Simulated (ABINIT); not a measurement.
# CdS (Hawleyite): G0W0 with and without spin-orbit coupling

Is the spin-orbit change of the gap of CdS (Hawleyite) the same in DFT and in GW?

Calculated with ABINIT 10.8.3; PBE and many-body steps on it, plane waves.

**The experiments to reproduce.**

- Gap 2.42 eV: optical gap from inflexion point of photoacoustic spectrum, as-grown film; photoacoustic spectroscopy; film (as-grown chemical bath deposited film, about 0.25 um thick, deposited at 80 C) (“Study of the band--gap shift in CdS films: Influence of thermal annealing in different atmospheres”, 1995, arxiv:cond-mat/9501125).

## (1) Set-up

Symmetry: F-43m, No. 216, cubic system. The conventional cell has a = 5.833 Å, b = 5.833 Å, c = 5.833 Å, α = 90.00°, β = 90.00°, γ = 90.00°. Nearest to Cd lie 4 S at 2.53 Å. S has 4 Cd at 2.53 Å nearest. Farther neighbours and most contacts between anions are not listed.

The cell and positions come from the Crystallography Open Database and are kept as given unless a step says otherwise.

## (2) Empty states on the mesh, 4×4×4 mesh, 135 bands

This step: ABINIT 10.8.3; DFT, PBE, plane waves, norm-conserving pseudopotentials.

The sums over transitions need many empty states on a uniform mesh; this step solves for them.

File run.abi:

```
acell 3*1.0 Angstrom
rprim 
  -0.000000000000 2.916500000000 2.916500000000
  2.916500000000 -0.000000000000 2.916500000000
  2.916500000000 2.916500000000 -0.000000000000
ntypat 2
znucl 48 16
natom 2
typat 1 2
xred 
  0.000000000000 0.000000000000 0.000000000000
  0.250000000000 0.250000000000 0.250000000000
pp_dirpath "pseudos"
pseudos "Cd.upf, S.upf"
ecut 47
ngkpt 4 4 4
nshiftk 1
shiftk 0 0 0
kptopt 1
chksymbreak 0
iscf -2
irdden 1
istwfk *1
nband 135
nbdbuf 12
tolwfr 1e-09
nstep 60
prtvol 0
indata_prefix "in"
outdata_prefix "out"
tmpdata_prefix "tmp"
```

Command:

```sh
> OMP_NUM_THREADS=1 mpirun -n 4 abinit run.abi > log
```

Numbers of over 12 decimals in the logs are rounded to 6 here.

What it wrote:

```text
.Version 10.8.3 of ABINIT. v10.8.2 released Aug 2026.

 Symmetries : space group F-4 3 m (#216); Bravais cF (face-center cubic)
[... echo of the input left out ...]
== DATASET  1 ==================================================================
-   mpi_nproc: 4, omp_nthreads: 1 (-1 if OMP is not activated)

--- !DatasetInfo
iteration_state: {dtset: 1, }
dimensions: {natom: 2, nkpt: 8, mband: 135, nsppol: 1, nspinor: 1, nspden: 1, mpw: 5180, }
cutoff_energies: {ecut:  47.0, pawecutdg:  -1.0, }
[...]
3.23749    3.24040    3.24040    3.25147    3.25147    3.25147    3.31331    3.31331
   3.31331    3.39122    3.46317    3.46317    3.46317    3.59098    3.59098    3.59099
   3.67161    3.67177    3.67269    3.69907    3.70110    3.70614    3.71990
 prteigrs : prtvol=0 or 1, do not print more k-points.

== END DATASET(S) ==============================================================
================================================================================

 -outvars: echo values of variables after computation  --------
            nband         135
             nkpt           8
          spgroup         216
 [... the other variables as echoed above ...]

 Calculation completed.
```

Elapsed: 53 s, on 4 MPI ranks of Arm Neoverse V1, shared host; peak memory 0.39 GiB; 3.5 min of CPU time.

Numbers from this step:

- gap: 1.145 eV
- k of the valence top: 0, 0, 0
- k of the conduction bottom: 0, 0, 0
- least direct gap: 1.145 eV
- k points computed: 8
- lowest point of the top converged band, above the valence top: 89.8716 eV

On this mesh the gap is 1.145 eV.

The density comes from a self-consistent run that is not shown.

## (3) Screening, 4×4×4 mesh, 123 bands, screening to 182.3 eV

The RPA dielectric matrix is built and inverted for each q.

This step: RPA screening on PBE, plane waves, norm-conserving pseudopotentials.

run.abi: that of step 2 with these lines changed.

```diff
@@ -20,10 +20,11 @@
 chksymbreak 0
-iscf -2
-irdden 1
 istwfk *1
-nband 135
-nbdbuf 12
-tolwfr 1e-09
-nstep 60
-prtvol 0
+occopt 1
+irdwfk 1
+optdriver 3
+nband 123
+ecuteps 6.7
+inclvkb 0
+awtr 1
+symchi 1
 indata_prefix "in"
```

What it wrote:

```text
.Version 10.8.3 of ABINIT. v10.8.2 released Aug 2026.

 Symmetries : space group F-4 3 m (#216); Bravais cF (face-center cubic)
[... echo of the input left out ...]
== DATASET  1 ==================================================================
-   mpi_nproc: 4, omp_nthreads: 1 (-1 if OMP is not activated)

--- !DatasetInfo
iteration_state: {dtset: 1, }
dimensions: {natom: 2, nkpt: 8, mband: 123, nsppol: 1, nspinor: 1, nspden: 1, mpw: 5180, }
cutoff_energies: {ecut:  47.0, pawecutdg:  -1.0, }
electrons: {nelect:   2.60000000E+01, charge:   0.00000000E+00, occopt:   1.00000000E+00, tsmear:   1.00000000E-02, }

 SCREENING: Calculation of the susceptibility and dielectric matrices

 Based on a program developped by R.W. Godby, V. Olevano, G. Onida, and L. Reining.
 Incorporated in ABINIT by V. Olevano, G.-M. Rignanese, and M. Torrent.
.Using double precision arithmetic ; gwpc =  8

[... cell and pseudopotentials left out ...]
--------------------------------------------------------------------------------

 ==== K-mesh for the wavefunctions ====
 Number of points in the irreducible wedge :     8
[... list of points left out ...]
 Together with 24 symmetry operations and time-reversal symmetry
 yields    64 points in the full Brillouin Zone.

 ==== Q-mesh for the screening function ====
 Number of points in the irreducible wedge :     8
[... list of points left out ...]
 Together with 24 symmetry operations and time-reversal symmetry
 yields    64 points in the full Brillouin Zone.

 setmesh: FFT mesh size selected  =    36x   36x   36
          total number of points  =        46656

 vcoul_init : cutoff-mode = AUXILIARY_FUNCTION
 q-points for optical limit:   1
     1)      0.000010    0.000020    0.000030

- screening: taking advantage of time-reversal symmetry
- Maximum band index for partially occupied states nbvw = 13
- Remaining bands to be divided among processors   nbcw = 110
- Number of bands treated by each node ~27

 Number of electrons calculated from density =   26.0000; Expected =   26.0000
 average of density, n =  0.077653
 r_s =    1.4541
 omega_plasma =   26.8804 [eV]

 calculating chi0 at frequencies [eV] :
  1    0.000000E+00    0.000000E+00
  2    0.000000E+00    2.688042E+01

--------------------------------------------------------------------------------
  q-point number  1        q = ( 0.000000, 0.000000, 0.000000) [r.l.u.]
--------------------------------------------------------------------------------
[... chi0 elements left out ...]
 For q-point:  0.000010 0.000020 0.000030
  dielectric constant =  11.8744
  dielectric constant without local fields =  12.7165

  Average fulfillment of the sum rule on Im[epsilon] for q-point    1 :     67.92  [%]
[... wings left out ...]
  q-point number  2        q = ( 0.250000, 0.000000, 0.000000) [r.l.u.]
--------------------------------------------------------------------------------
[... chi0 elements left out ...]
  Average fulfillment of the sum rule on Im[epsilon] for q-point    2 :     79.43  [%]

 [... 6 further q-points ...]
```

Wall time 60 s (4 MPI ranks); peak memory 1.4 GiB; 4 min of CPU time.

Numbers from this step:

- ε∞ with local fields, on this mesh, along the program's q direction: 11.87
- the same without local fields: 12.72
- plasma frequency: 26.88 eV
- plane waves in the screening matrix: 283

Local fields lower ε∞ by 7 %. On a Γ-centred mesh this coarse the value itself is usually too large, while a short band sum pulls it down.

## (4) Scalar-relativistic

The self-energy is evaluated for the states that the input lists, and the levels follow from it, in one-shot runs by the linearised quasiparticle equation.

This step: G0W0 on PBE, plane waves, norm-conserving pseudopotentials.

run.abi: that of step 3 with these lines changed.

```diff
@@ -23,8 +23,19 @@
 irdwfk 1
-optdriver 3
+optdriver 4
 nband 123
+gwcalctyp 0
+ecutsigx 47
+symsigma 1
+nkptgw 3
+kptgw 
+  0.0000000000 0.0000000000 0.0000000000
+  0.5000000000 0.0000000000 0.0000000000
+  0.5000000000 0.5000000000 0.0000000000
+bdgw 
+  11 17
+  12 16
+  12 15
 ecuteps 6.7
-inclvkb 0
-awtr 1
-symchi 1
+irdscr 1
+ppmodel 1
 indata_prefix "in"
```

What it wrote:

```text
.Version 10.8.3 of ABINIT. v10.8.2 released Aug 2026.

 Symmetries : space group F-4 3 m (#216); Bravais cF (face-center cubic)
[... echo of the input left out ...]
== DATASET  1 ==================================================================
-   mpi_nproc: 4, omp_nthreads: 1 (-1 if OMP is not activated)

--- !DatasetInfo
iteration_state: {dtset: 1, }
dimensions: {natom: 2, nkpt: 8, mband: 123, nsppol: 1, nspinor: 1, nspden: 1, mpw: 5180, }
cutoff_energies: {ecut:  47.0, pawecutdg:  -1.0, }
electrons: {nelect:   2.60000000E+01, charge:   0.00000000E+00, occopt:   1.00000000E+00, tsmear:   1.00000000E-02, }

 SIGMA: Calculation of the GW corrections

 Based on a program developped by R.W. Godby, V. Olevano, G. Onida, and L. Reining.
 Incorporated in ABINIT by V. Olevano, G.-M. Rignanese, and M. Torrent.
.Using double precision arithmetic ; gwpc =  8

[... cell and pseudopotentials left out ...]
--------------------------------------------------------------------------------

 ==== K-mesh for the wavefunctions ====
 Number of points in the irreducible wedge :     8
[... list of points left out ...]
 Together with 24 symmetry operations and time-reversal symmetry
 yields    64 points in the full Brillouin Zone.

 ==== Q-mesh for screening function ====
 Number of points in the irreducible wedge :     8
[... list of points left out ...]
 Together with 24 symmetry operations and time-reversal symmetry
 yields    64 points in the full Brillouin Zone.

 vcoul_init : cutoff-mode = AUXILIARY_FUNCTION
 q-points for optical limit:   1
     1)      0.000010    0.000020    0.000030
 setmesh: FFT mesh size selected  =    50x   50x   50
          total number of points  =       125000

 Number of electrons calculated from density =   26.0000; Expected =   26.0000
 average of density, n =  0.077653
 r_s =    1.4541
 omega_plasma =   26.8804 [eV]

 === KS Band Gaps ===
  >>>> For spin  1
   Minimum direct gap =   1.1447 [eV], located at k-point      :   0.0000  0.0000  0.0000
   Fundamental gap    =   1.1447 [eV], Top of valence bands at :   0.0000  0.0000  0.0000
                                       Bottom of conduction at :   0.0000  0.0000  0.0000
 SIGMA fundamental parameters:
 PLASMON POLE MODEL  1
 number of plane-waves for SigmaX                 5065
 number of plane-waves for SigmaC and W            283
 number of plane-waves for wavefunctions          5065
 number of bands                                   123
 number of independent spin polarizations            1
 number of spinorial components                      1
 number of k-points in IBZ                           8
 number of q-points in IBZ                           8
 number of symmetry operations                      24
 number of k-points in BZ                           64
 number of q-points in BZ                           64
 number of frequencies for dSigma/dE                 9
 frequency step for dSigma/dE [eV]                0.25
 number of omega for Sigma on real axis              0
 max omega for Sigma on real axis  [eV]           0.00
 zcut for avoiding poles [eV]                     0.10

 EPSILON^-1 parameters (SCR file):
 dimension of the eps^-1 matrix on file            283
 dimension of the eps^-1 matrix used               283
 number of plane-waves for wavefunctions          5065
 number of bands                                   123
 number of q-points in IBZ                           8
 number of frequencies                               2
 number of real frequencies                          1
 number of imag frequencies                          1

 matrix elements of self-energy operator (all in [eV])

 Perturbative Calculation

--- !SelfEnergy_ee
iteration_state: {dtset: 1, }
kpoint     : [   0.000,    0.000,    0.000, ]
spin       : 1
KS_gap     :    1.145
QP_gap     :    2.075
Delta_QP_KS:    0.930
data: !SigmaeeData |
     Band     E0 <VxcDFT>   SigX SigC(E0)      Z dSigC/dE  Sig(E)    E-E0       E
       11   4.366 -15.389 -18.420   2.057   0.784  -0.276 -16.153  -0.763   3.603
       12   4.366 -15.389 -18.420   2.057   0.784  -0.276 -16.153  -0.763   3.603
       13   4.366 -15.389 -18.420   2.057   0.784  -0.276 -16.153  -0.763   3.603
       14   5.511 -10.636  -6.668  -3.763   0.815  -0.227 -10.470   0.167   5.678
       15  10.897 -10.642  -5.801  -4.322   0.812  -0.231 -10.221   0.422  11.319
       16  10.897 -10.642  -5.801  -4.322   0.812  -0.231 -10.221   0.422  11.319
[...]
--- !SelfEnergy_ee
iteration_state: {dtset: 1, }
kpoint     : [   0.500,    0.000,    0.000, ]
spin       : 1
KS_gap     :    3.764
QP_gap     :    4.923
Delta_QP_KS:    1.159
data: !SigmaeeData |
     Band     E0 <VxcDFT>   SigX SigC(E0)      Z dSigC/dE  Sig(E)    E-E0       E
[...]
--- !SelfEnergy_ee
iteration_state: {dtset: 1, }
kpoint     : [   0.500,    0.500,    0.000, ]
spin       : 1
KS_gap     :    5.434
QP_gap     :    6.361
Delta_QP_KS:    0.928
data: !SigmaeeData |
     Band     E0 <VxcDFT>   SigX SigC(E0)      Z dSigC/dE  Sig(E)    E-E0       E
[...]
13   2.491 -12.927 -16.472   2.358   0.780  -0.282 -13.853  -0.926   1.565
       14   7.925  -9.286  -5.564  -3.720   0.826  -0.210  -9.285   0.002   7.926
       15   8.721 -11.929  -7.392  -4.008   0.811  -0.233 -11.500   0.429   9.149

== END DATASET(S) ==============================================================
================================================================================

 -outvars: echo values of variables after computation  --------
           etotal      0.0000000000E+00
            nband         123
             nkpt           8
          spgroup         216
 [... the other variables as echoed above ...]

 Calculation completed.
```

The job ended after 26 s (4 MPI ranks; peak memory 1.4 GiB).

This step gave:

| Item | Value |
| --- | --- |
| G0W0 gap on the points computed | 2.075 eV |
| starting gap on the mesh | 1.145 eV |
| k of the valence top | 0, 0, 0 |
| k of the conduction bottom | 0, 0, 0 |
| Z at the valence top | 0.784 |
| Z at the conduction bottom | 0.815 |
| least direct G0W0 gap on the computed points | 2.075 eV |

The gap on the mesh goes from 1.14 eV to 2.07 eV, a correction of +0.93 eV.

## (5) Empty states on the mesh, 4×4×4 mesh, 270 bands

This step: DFT, PBE with spin-orbit coupling, plane waves, norm-conserving pseudopotentials.

File run.abi:

```
acell 3*1.0 Angstrom
rprim 
  -0.000000000000 2.916500000000 2.916500000000
  2.916500000000 -0.000000000000 2.916500000000
  2.916500000000 2.916500000000 -0.000000000000
ntypat 2
znucl 48 16
natom 2
typat 1 2
xred 
  0.000000000000 0.000000000000 0.000000000000
  0.250000000000 0.250000000000 0.250000000000
pp_dirpath "pseudos"
pseudos "Cd.upf, S.upf"
ecut 47
nspinor 2
ngkpt 4 4 4
nshiftk 1
shiftk 0 0 0
kptopt 1
chksymbreak 0
iscf -2
irdden 1
istwfk *1
nband 270
nbdbuf 24
tolwfr 1e-09
nstep 60
prtvol 0
indata_prefix "in"
outdata_prefix "out"
tmpdata_prefix "tmp"
```

What it wrote:

```text
.Version 10.8.3 of ABINIT. v10.8.2 released Aug 2026.

 Symmetries : space group F-4 3 m (#216); Bravais cF (face-center cubic)
[... echo of the input left out ...]
== DATASET  1 ==================================================================
-   mpi_nproc: 4, omp_nthreads: 1 (-1 if OMP is not activated)

--- !DatasetInfo
iteration_state: {dtset: 1, }
dimensions: {natom: 2, nkpt: 8, mband: 270, nsppol: 1, nspinor: 2, nspden: 1, mpw: 5180, }
cutoff_energies: {ecut:  47.0, pawecutdg:  -1.0, }
[...]
3.46522    3.46522    3.59086    3.59086    3.59086    3.59086    3.59086    3.59086
   3.67149    3.67154    3.67167    3.67169    3.67196    3.67471    3.69861    3.69899
   3.69950    3.70177    3.70393    3.70762    3.71714    3.72457
 prteigrs : prtvol=0 or 1, do not print more k-points.

== END DATASET(S) ==============================================================
================================================================================

 -outvars: echo values of variables after computation  --------
            nband         270
             nkpt           8
          spgroup         216
 [... the other variables as echoed above ...]

 Calculation completed.
```

Run time: 7 min. Hardware: 4 MPI ranks; peak memory 0.71 GiB.

Numbers from this step:

* gap: 1.129 eV
* k of the valence top: 0, 0, 0
* k of the conduction bottom: 0, 0, 0
* least direct gap: 1.129 eV
* k points computed: 8
* lowest point of the top converged band, above the valence top: 89.7363 eV

On this mesh the gap is 1.129 eV.

The density comes from a self-consistent run that is not shown, made with spin-orbit coupling and fully relativistic files.

## (6) Screening, 4×4×4 mesh, 246 bands, screening to 182.3 eV

This step: RPA screening on PBE with spin-orbit coupling, plane waves, norm-conserving pseudopotentials.

run.abi: that of step 5 with these lines changed.

```diff
@@ -21,10 +21,11 @@
 chksymbreak 0
-iscf -2
-irdden 1
 istwfk *1
-nband 270
-nbdbuf 24
-tolwfr 1e-09
-nstep 60
-prtvol 0
+occopt 1
+irdwfk 1
+optdriver 3
+nband 246
+ecuteps 6.7
+inclvkb 0
+awtr 1
+symchi 1
 indata_prefix "in"
```

What it wrote:

```text
.Version 10.8.3 of ABINIT. v10.8.2 released Aug 2026.

 Symmetries : space group F-4 3 m (#216); Bravais cF (face-center cubic)
[... echo of the input left out ...]
== DATASET  1 ==================================================================
-   mpi_nproc: 4, omp_nthreads: 1 (-1 if OMP is not activated)

--- !DatasetInfo
iteration_state: {dtset: 1, }
dimensions: {natom: 2, nkpt: 8, mband: 246, nsppol: 1, nspinor: 2, nspden: 1, mpw: 5180, }
cutoff_energies: {ecut:  47.0, pawecutdg:  -1.0, }
electrons: {nelect:   2.60000000E+01, charge:   0.00000000E+00, occopt:   1.00000000E+00, tsmear:   1.00000000E-02, }

 SCREENING: Calculation of the susceptibility and dielectric matrices

 Based on a program developped by R.W. Godby, V. Olevano, G. Onida, and L. Reining.
 Incorporated in ABINIT by V. Olevano, G.-M. Rignanese, and M. Torrent.
.Using double precision arithmetic ; gwpc =  8

[... cell and pseudopotentials left out ...]
--------------------------------------------------------------------------------

 ==== K-mesh for the wavefunctions ====
 Number of points in the irreducible wedge :     8
[... list of points left out ...]
 Together with 24 symmetry operations and time-reversal symmetry
 yields    64 points in the full Brillouin Zone.

 ==== Q-mesh for the screening function ====
 Number of points in the irreducible wedge :     8
[... list of points left out ...]
 Together with 24 symmetry operations and time-reversal symmetry
 yields    64 points in the full Brillouin Zone.

 setmesh: FFT mesh size selected  =    36x   36x   36
          total number of points  =        46656

 vcoul_init : cutoff-mode = AUXILIARY_FUNCTION
 q-points for optical limit:   1
     1)      0.000010    0.000020    0.000030

- screening: taking advantage of time-reversal symmetry
- Maximum band index for partially occupied states nbvw = 26
- Remaining bands to be divided among processors   nbcw = 220
- Number of bands treated by each node ~55

 Number of electrons calculated from density =   26.0000; Expected =   26.0000
 average of density, n =  0.077653
 r_s =    1.4541
 omega_plasma =   26.8804 [eV]

 calculating chi0 at frequencies [eV] :
  1    0.000000E+00    0.000000E+00
  2    0.000000E+00    2.688042E+01

--------------------------------------------------------------------------------
  q-point number  1        q = ( 0.000000, 0.000000, 0.000000) [r.l.u.]
--------------------------------------------------------------------------------
[... chi0 elements left out ...]
 For q-point:  0.000010 0.000020 0.000030
  dielectric constant =  11.8955
  dielectric constant without local fields =  12.7377

  Average fulfillment of the sum rule on Im[epsilon] for q-point    1 :     67.95  [%]
[... wings left out ...]
  q-point number  2        q = ( 0.250000, 0.000000, 0.000000) [r.l.u.]
--------------------------------------------------------------------------------
[... chi0 elements left out ...]
  Average fulfillment of the sum rule on Im[epsilon] for q-point    2 :     79.84  [%]

 [... 6 further q-points ...]
```

Elapsed: 9.6 min, on 4 MPI ranks; peak memory 4.4 GiB; 38 min of CPU time.

This step gave:

```yaml
eps_infinity_with_local_fields_on_this_mesh_along_the_program_s_q_direction: 11.90
the_same_without_local_fields: 12.74
plasma_frequency: 26.88 eV
plane_waves_in_the_screening_matrix: 283
```

(Continued in part 2 of 2.)

[Paths, hosts, dates, memory and timing lines, banners, echoed tables and standing remarks are left out of the program output.]

[Logs are printed without paths, hosts, clocks, repeated set-up lines and the standing remarks that a program may print on its own settings, such as how far it seeks lower states.]

[Runs of the session that timed out or met a known fault of the program may be left out.]

[Hosts, paths, dates, database ids (printed as entryN), source tags and the programs' standing remarks are cut or masked in the printed files.]

[G0W0 gaps are taken among the corrected bands and points alone; a level outside them can change the order at an edge.]

[Where the unnamed code stands beside ABINIT at settings called matched, ABINIT's density can come from a denser mesh and the files from another edition; pairs whose starting gaps differed by over 0.03 eV were left out, so agreement reads better than it is.]
